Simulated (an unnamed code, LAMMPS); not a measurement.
## Neighbourhoods of single atoms in aqueous Cd2+ and formate, 6.8 mol of salt per kg of water at 300 K (168 atoms)

Density of this cell: 1.90 g/cm³. The cell holds 168 atoms: 61 O, 10 C, 92 H and 5 Cd. Its edges and angles: a = 11.521 Å, b = 11.521 Å, c = 11.521 Å, α = 90.0°, β = 90.0°, γ = 90.0°. 41 H2O, 5 Cd2+, 10 formate placed at random, at 1.9 g/cm³; overlaps pushed apart, then 10 ps at 420 K with divalent ions of Li, Roberts, Chakravorty and Merz (J. Chem. Theory Comput. 9, 2733 (2013)); MMFF94 bonds, angles, torsions, charges and radii (Halgren, J. Comput. Chem. 17, 490 (1996)) in harmonic and 12-6 forms; SPC/E water (Berendsen, Grigera and Straatsma, J. Phys. Chem. 91, 6269 (1987)). Snapshot after 20 ps at 300 K and fixed volume.

Computed with the unnamed code: Kohn-Sham DFT, PBE+D4, PAW (set soft_2), plane waves; cutoff 420 eV, Γ point, fixed occupations. Geometry: the geometry as built.

The whole cell was solved; only parts of it are printed.

A closer look about O5, which bears the longest force: 34 atoms, nearest first, numbered in the order of the input, with positions taken from that point.

```
 atom      x      y      z  distance (Å)  bonds  Löwdin charge (e)     Fx     Fy  Fz (eV/Å)
   O5   0.00   0.00   0.00          0.00      2              -0.53  -1.64   4.48       5.46
   C6  -0.18   0.87   0.93          1.29      3               0.44   1.26  -0.92      -1.34
Cd167   0.34  -1.19  -1.48          1.93      6               1.60  -0.80  -2.54       0.21
   H8   0.57   0.90   1.76          2.06      1               0.16  -0.37  -0.15      -0.26
   O7  -1.08   1.80   0.94          2.30      1              -0.45   1.61  -1.11      -0.24
 H127  -1.16   2.29  -0.68          2.66      1               0.37  -0.37   0.44      -0.81
  H64  -1.35  -2.27   0.31          2.66      1               0.38   0.54  -0.54      -0.13
 H103  -2.49  -0.41   1.17          2.78      1               0.39  -0.60  -1.12       0.19
  O62  -0.68  -2.72  -0.29          2.81      3              -0.74  -1.46  -0.86       1.19
 O131   2.27  -1.56  -0.62          2.83      3              -0.73   1.92  -0.26       1.12
  O23   1.15   0.11  -2.66          2.90      2              -0.60   3.30   2.46      -2.78
 O155  -1.58  -0.63  -2.38          2.93      3              -0.76  -1.64  -0.05      -0.50
 H133   2.41  -1.67   0.36          2.95      1               0.40  -0.04  -0.22      -1.01
 O101  -2.56  -1.36   1.50          3.26      2              -0.65   0.20   0.46      -0.66
 H163  -2.54   1.79   1.09          3.29      1               0.35  -1.07   0.03      -1.06
 H148   3.01   0.25  -1.62          3.42      1               0.38   0.63   0.63       0.05
 O125  -1.43   2.73  -1.54          3.45      3              -0.76   1.19  -0.16       0.71
 H157  -1.88   0.13  -2.97          3.51      1               0.37   0.06  -0.56       0.52
 H153  -1.53  -1.26   2.98          3.58      1               0.39   0.18   0.24       0.82
 H156  -2.20  -1.41  -2.52          3.63      1               0.38   0.07   0.87      -0.08
  H97  -1.62   2.18   2.44          3.66      1               0.37   0.53  -0.24       0.98
  H90   2.83   2.19  -0.75          3.66      1               0.39  -0.20   0.64       0.55
  C22   0.87   1.12  -3.38          3.66      3               0.44  -2.04   0.44       1.84
 H132   3.14  -1.68  -1.10          3.73      1               0.37  -0.36  -0.27       0.80
  H43   0.51   0.07   3.70          3.74      1               0.38   0.32   0.31       0.37
  H63  -0.74  -3.71  -0.18          3.78      1               0.38   0.15   0.66      -0.21
 H141  -0.94   3.54   1.02          3.80      1               0.37  -0.40   1.20      -0.12
  O89   2.30   3.03  -0.67          3.86      3              -0.76   0.32  -1.23       2.89
  H91   2.17   3.25   0.30          3.92      1               0.40   0.72  -0.56      -0.61
 H126  -0.75   3.41  -1.80          3.93      1               0.37  -0.47  -0.77       0.35
 O152  -1.06  -0.79   3.72          3.95      2              -0.70  -0.23  -0.51       0.19
  O37   0.38  -2.66  -2.89          3.95      2              -0.49  -0.02  -1.61      -1.77
  O21   1.08   2.31  -3.07          3.99      2              -0.54  -1.65  -4.19      -2.05
 H162  -3.62   1.74  -0.14          4.02      1               0.37   0.40   0.62       0.56
```

The column of bonds counts only the pairs H-O within 1.21 Å, H-C within 1.34 Å, O-C within 1.68 Å, O-Cd within 2.58 Å; other neighbours, such as metal atoms beside each other in a compound, aren't counted, and periodic images can show an atom twice.

Local excerpt of 22 atoms (numbers count through the whole input) about Cd165, one of the 5 Cd atoms; x, y, z are measured from there.

```
 atom      x      y      z  distance (Å)  bonds  Löwdin charge (e)     Fx     Fy  Fz (eV/Å)
Cd165   0.00   0.00   0.00          0.00      6               1.61  -1.48   0.27       1.05
   O9   0.67  -1.31  -1.24          1.92      2              -0.53   2.37  -3.55      -3.51
  O44  -0.85   1.16   1.39          2.00      3              -0.76  -1.75   2.67       1.58
  O29   1.76   0.55   0.81          2.01      2              -0.54   3.98   1.14       1.17
 O143   0.01   1.34  -1.57          2.07      3              -0.73   0.55   2.23      -2.92
  O59  -0.12  -1.66   1.29          2.11      3              -0.77  -0.01  -1.73       1.32
  O77  -1.85  -0.58  -0.89          2.13      3              -0.74  -2.65  -0.84      -0.21
 H144  -0.79   1.93  -1.63          2.65      1               0.38   0.36  -0.15      -0.32
  H46  -1.37   1.99   1.21          2.70      1               0.37   0.14  -1.34      -0.03
  H45  -0.76   1.03   2.38          2.70      1               0.37  -0.15   0.27      -0.27
  H61   0.52  -1.78   2.05          2.77      1               0.37  -0.79   0.14      -0.30
  H60  -0.96  -2.16   1.49          2.80      1               0.38   0.01  -0.03      -0.10
  H79  -2.10  -0.32  -1.82          2.80      1               0.37  -0.34   0.06       0.72
  H78  -2.68  -0.77  -0.37          2.81      1               0.39   0.77   0.31      -0.66
 H145   0.49   1.34  -2.45          2.84      1               0.40  -0.77   0.11       0.98
  C30   2.44   1.63   0.91          3.07      3               0.44  -2.09  -0.04      -0.64
  C10   1.02  -2.45  -1.63          3.11      3               0.44   0.56  -1.03      -0.75
  H72   3.18  -0.49   0.90          3.34      1               0.37   0.46  -0.96       0.35
  H32   2.87   2.03  -0.05          3.52      1               0.13   0.32  -0.10       0.93
 H154   3.57  -0.47  -1.00          3.73      1               0.39   0.13   0.28      -1.06
  H12   2.07  -2.87  -1.23          3.75      1               0.08  -1.74   0.47      -0.46
  H70  -0.85   3.55   1.23          3.86      1               0.38   0.82   1.14       0.26
```

The column of bonds counts only the pairs H-O within 1.21 Å, H-C within 1.34 Å, O-C within 1.68 Å, O-Cd within 2.58 Å; other neighbours, such as metal atoms beside each other in a compound, aren't counted, and periodic images can show an atom twice.

The surroundings of C30, picked at random, nearest first, numbered as they follow in the input and with coordinates relative to it.

```
 atom      x      y      z  distance (Å)  bonds  Löwdin charge (e)     Fx     Fy  Fz (eV/Å)
  C30   0.00   0.00   0.00          0.00      3               0.44  -2.09  -0.04      -0.64
  H32   0.43   0.40  -0.96          1.13      1               0.13   0.32  -0.10       0.93
  O31   0.00   0.68   1.07          1.27      2              -0.54   2.76  -3.23      -2.76
  O29  -0.68  -1.07  -0.11          1.28      2              -0.54   3.98   1.14       1.17
 H157   0.37  -0.63   2.09          2.21      1               0.37   0.06  -0.56       0.52
  H72   0.74  -2.11  -0.01          2.24      1               0.37   0.46  -0.96       0.35
  H24   2.26   0.20   1.02          2.49      1               0.13   0.18  -0.16      -1.39
  H96   0.26   0.75  -2.59          2.71      1               0.38   0.30   0.87      -1.04
 H154   1.13  -2.09  -1.91          3.05      1               0.39   0.13   0.28      -1.06
Cd168  -0.89   2.02   2.11          3.05      6               1.60   0.01   3.35      -0.19
Cd165  -2.44  -1.63  -0.91          3.07      6               1.61  -1.48   0.27       1.05
 O155   0.66  -1.39   2.67          3.08      3              -0.76  -1.64  -0.05      -0.50
  O71   1.49  -2.77  -0.10          3.15      2              -0.74  -0.43   0.06      -0.22
 H156   0.05  -2.17   2.53          3.34      1               0.38   0.07   0.87      -0.08
  O44  -3.29  -0.47   0.48          3.35      3              -0.76  -1.75   2.67       1.58
 O152   1.19  -1.55  -2.75          3.37      2              -0.70  -0.23  -0.51       0.19
 H159   1.52   2.50  -1.73          3.40      1               0.39   0.12   0.67       0.54
  O95   0.53   1.60  -3.05          3.48      2              -0.67  -0.49  -0.43       0.51
 O143  -2.43  -0.29  -2.49          3.49      3              -0.73   0.55   2.23      -2.92
 H115   1.02   3.36   0.48          3.55      1               0.37  -1.19  -0.18      -0.21
  C22   3.11   0.36   1.67          3.55      3               0.44  -2.04   0.44       1.84
  H45  -3.20  -0.59   1.47          3.57      1               0.37  -0.15   0.27      -0.27
 O113   0.09   3.50   0.84          3.60      3              -0.77   0.98   0.69      -0.16
  O68  -2.63   2.43   0.88          3.69      3              -0.71  -1.33   0.86      -1.16
  H73   1.66  -3.20   0.79          3.69      1               0.38  -0.30   0.75      -0.52
 O158   1.74   3.12  -0.98          3.71      2              -0.69   0.72  -0.54      -0.56
  H70  -3.29   1.93   0.32          3.82      1               0.38   0.82   1.14       0.26
  H46  -3.81   0.36   0.29          3.84      1               0.37   0.14  -1.34      -0.03
 H145  -1.95  -0.28  -3.36          3.90      1               0.40  -0.77   0.11       0.98
  H43   2.75  -0.69  -2.77          3.96      1               0.38   0.32   0.31       0.37
   O9  -1.77  -2.94  -2.15          4.05      2              -0.53   2.37  -3.55      -3.51
  O35  -1.84   0.95   3.49          4.06      2              -0.50  -2.53  -2.53       1.81
  H61  -1.92  -3.41   1.14          4.07      1               0.37  -0.79   0.14      -0.30
 H153   0.72  -2.02  -3.49          4.10      1               0.39   0.18   0.24       0.82
 O125   0.81   1.97   3.51          4.11      3              -0.76   1.19  -0.16       0.71
 H144  -3.23   0.30  -2.55          4.13      1               0.38   0.36  -0.15      -0.32
  O21   3.33   1.55   1.98          4.17      2              -0.54  -1.65  -4.19      -2.05
  O59  -2.56  -3.29   0.38          4.19      3              -0.77  -0.01  -1.73       1.32
  O23   3.39  -0.64   2.39          4.20      2              -0.60   3.30   2.46      -2.78
  O41   3.51  -0.20  -2.33          4.22      2              -0.71   0.40   0.54      -0.61
  H97   0.63   1.43  -4.03          4.32      1               0.37   0.53  -0.24       0.98
  C34  -2.34  -0.21   3.63          4.33      3               0.47   1.57  -1.40       0.87
  O27  -1.20  -3.36   2.49          4.35      1              -0.41   0.66  -0.42       1.12
  H87   3.93  -1.82   0.50          4.36      1               0.39   0.74   0.52      -0.97
  O33  -3.20  -0.79   2.93          4.41      1              -0.42  -0.28   0.22      -0.17
  H69  -2.71   3.41   0.68          4.41      1               0.40  -0.04  -1.34       0.09
```

The column of bonds counts only the pairs H-O within 1.21 Å, H-C within 1.34 Å, O-C within 1.68 Å, O-Cd within 2.58 Å; other neighbours, such as metal atoms beside each other in a compound, aren't counted, and periodic images can show an atom twice.

Neighbours are counted within 1.21 Å (H-O), 1.34 Å (H-C), 1.68 Å (O-C), 2.58 Å (O-Cd).

Length of the force by element and coordination:

```
element  coordination  atoms  mean length of the force (eV/Å)  spread  least  most
      C           all     10                             2.29   0.683   1.39  3.48
     Cd           all      5                             3.28    1.17   1.83  5.35
      H           all     92                            0.992   0.317  0.102  1.86
      O           all     61                             2.11    1.72  0.138  7.25
      O             1      9                             1.09   0.549  0.276  1.97
      O             2     33                             2.28    2.18  0.138  7.25
      O             3     19                             2.31   0.704   1.20  3.71
```

Löwdin charges by element and coordination (they lack the spilled electrons, 0.034 e an atom on average):

```
element  coordination  atoms  mean charge (e)  spread   least    most
      C           all     10            0.450  0.0113   0.437   0.469
     Cd           all      5             1.60  0.0075    1.59    1.61
      H           all     92            0.353  0.0814  0.0848   0.409
      O           all     61           -0.644   0.113  -0.774  -0.413
      O             1      9           -0.439  0.0169  -0.461  -0.413
      O             2     33           -0.640  0.0767  -0.747  -0.490
      O             3     19           -0.746  0.0167  -0.774  -0.707
```

The force components of 1.2 eV/Å r.m.s. hold both thermal displacement and the mismatch between the potential that made the cell and DFT, above all in bond lengths inside molecules. The network of contacts between molecules at the start is that of the classical potential that made the cell, and needn't be the one that DFT or experiment would give. The density was typed from a rule of thumb and may lie off the real one at this temperature. Only the Γ point is sampled, in a cell whose shortest periodic width is 12 Å. The Löwdin charges lack the electrons that the projection spills, 0.034 e an atom on average.

Measured cost: 39 s on 4 threads of Arm Neoverse V1, shared host (unnamed code, SCF and DOS, PBE+D4, Cd5H92C10O61, 168 atoms, k-mesh 1×1×1, cutoff 420 eV).

[Logs are printed without paths, hosts, clocks, repeated set-up lines and the standing remarks that a program may print on its own settings, such as how far it seeks lower states.]

[Hosts, paths, dates, database ids (printed as entryN), source tags and the programs' standing remarks are cut or masked in the printed files.]

[The MMFF94 radii named for the starting cell were scaled by 0.96; in molecules described by MMFF94, hydrogen bound to N, O or S took a small fixed 12-6 site in their place.]
